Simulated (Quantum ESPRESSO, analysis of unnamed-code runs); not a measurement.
Entries from a set of simulations; values are calculated unless marked as measured.

### Vibrations at H_i in LiBr (Fm-3m) from displaced atoms (Quantum ESPRESSO)

The cell holds 55 atoms: 27 Li, 27 Br and 1 H. Cell: a = 11.686 Å, b = 11.686 Å, c = 11.686 Å, α = 60.0°, β = 60.0°, γ = 60.0°. It derives from LiBr. Nearest the centre at fractional (0.417, 0.583, 0.583): Br28 at 1.26 Å, H55 at 1.31 Å, Li35 at 1.72 Å, Br16 at 2.77 Å, Br34 at 3.09 Å, Br12 at 3.09 Å, Br30 at 3.14 Å, Li51 at 3.19 Å. The cell carries charge +1.

| Quantity | Value |
| --- | --- |
| method | Quantum ESPRESSO plane-wave DFT, PBE, PseudoDojo 0.4.1 SR PBE standard potentials; relaxation of all atoms of a defect supercell at fixed charge in a uniform background (and 2 further levels or steps) |
| program | Quantum ESPRESSO 7.5 and analysis of the unnamed code runs 0.2.0 |
| settings of one run | cutoff 1006.82 eV, 143 bands, potential files Br: Br.upf, H: H.upf, Li: Li.upf, valence Br: 7.0, H: 1.0, Li: 3.0 e, potential kinds Br: nc, H: nc, Li: nc |
| cost | 31 runs, 1.7 h in all on 4 MPI ranks of Intel Xeon Platinum 8259CL at 2.50GHz (Skylake/Cascade Lake), shared host (the runs of this entry) |
| notes | The cell carries charge +1 in a uniform background. Limits: harmonic modes at zero temperature, one cell at the zone centre, and PBE’s own bond lengths, which move frequencies by a few per cent; hydrogen in a bridge or a short hydrogen bond is strongly anharmonic, and modes on the outer displaced atoms depend on the cut. |
| atoms displaced | 5 |
| highest modes | 986, 772, 647, 286 cm⁻¹ |
| highest mode lies on | H55, share 0.98 |

The highest mode lies at 986 cm⁻¹, with a share of 0.98 on H55. In the relaxed cell the nearest neighbours of H55 are Br28 at 1.70 Å, Br16 at 1.71 Å and Li33 at 2.37 Å.

[Hosts, paths, dates, database ids (printed as entryN), source tags and the programs' standing remarks are cut or masked in the printed files.]
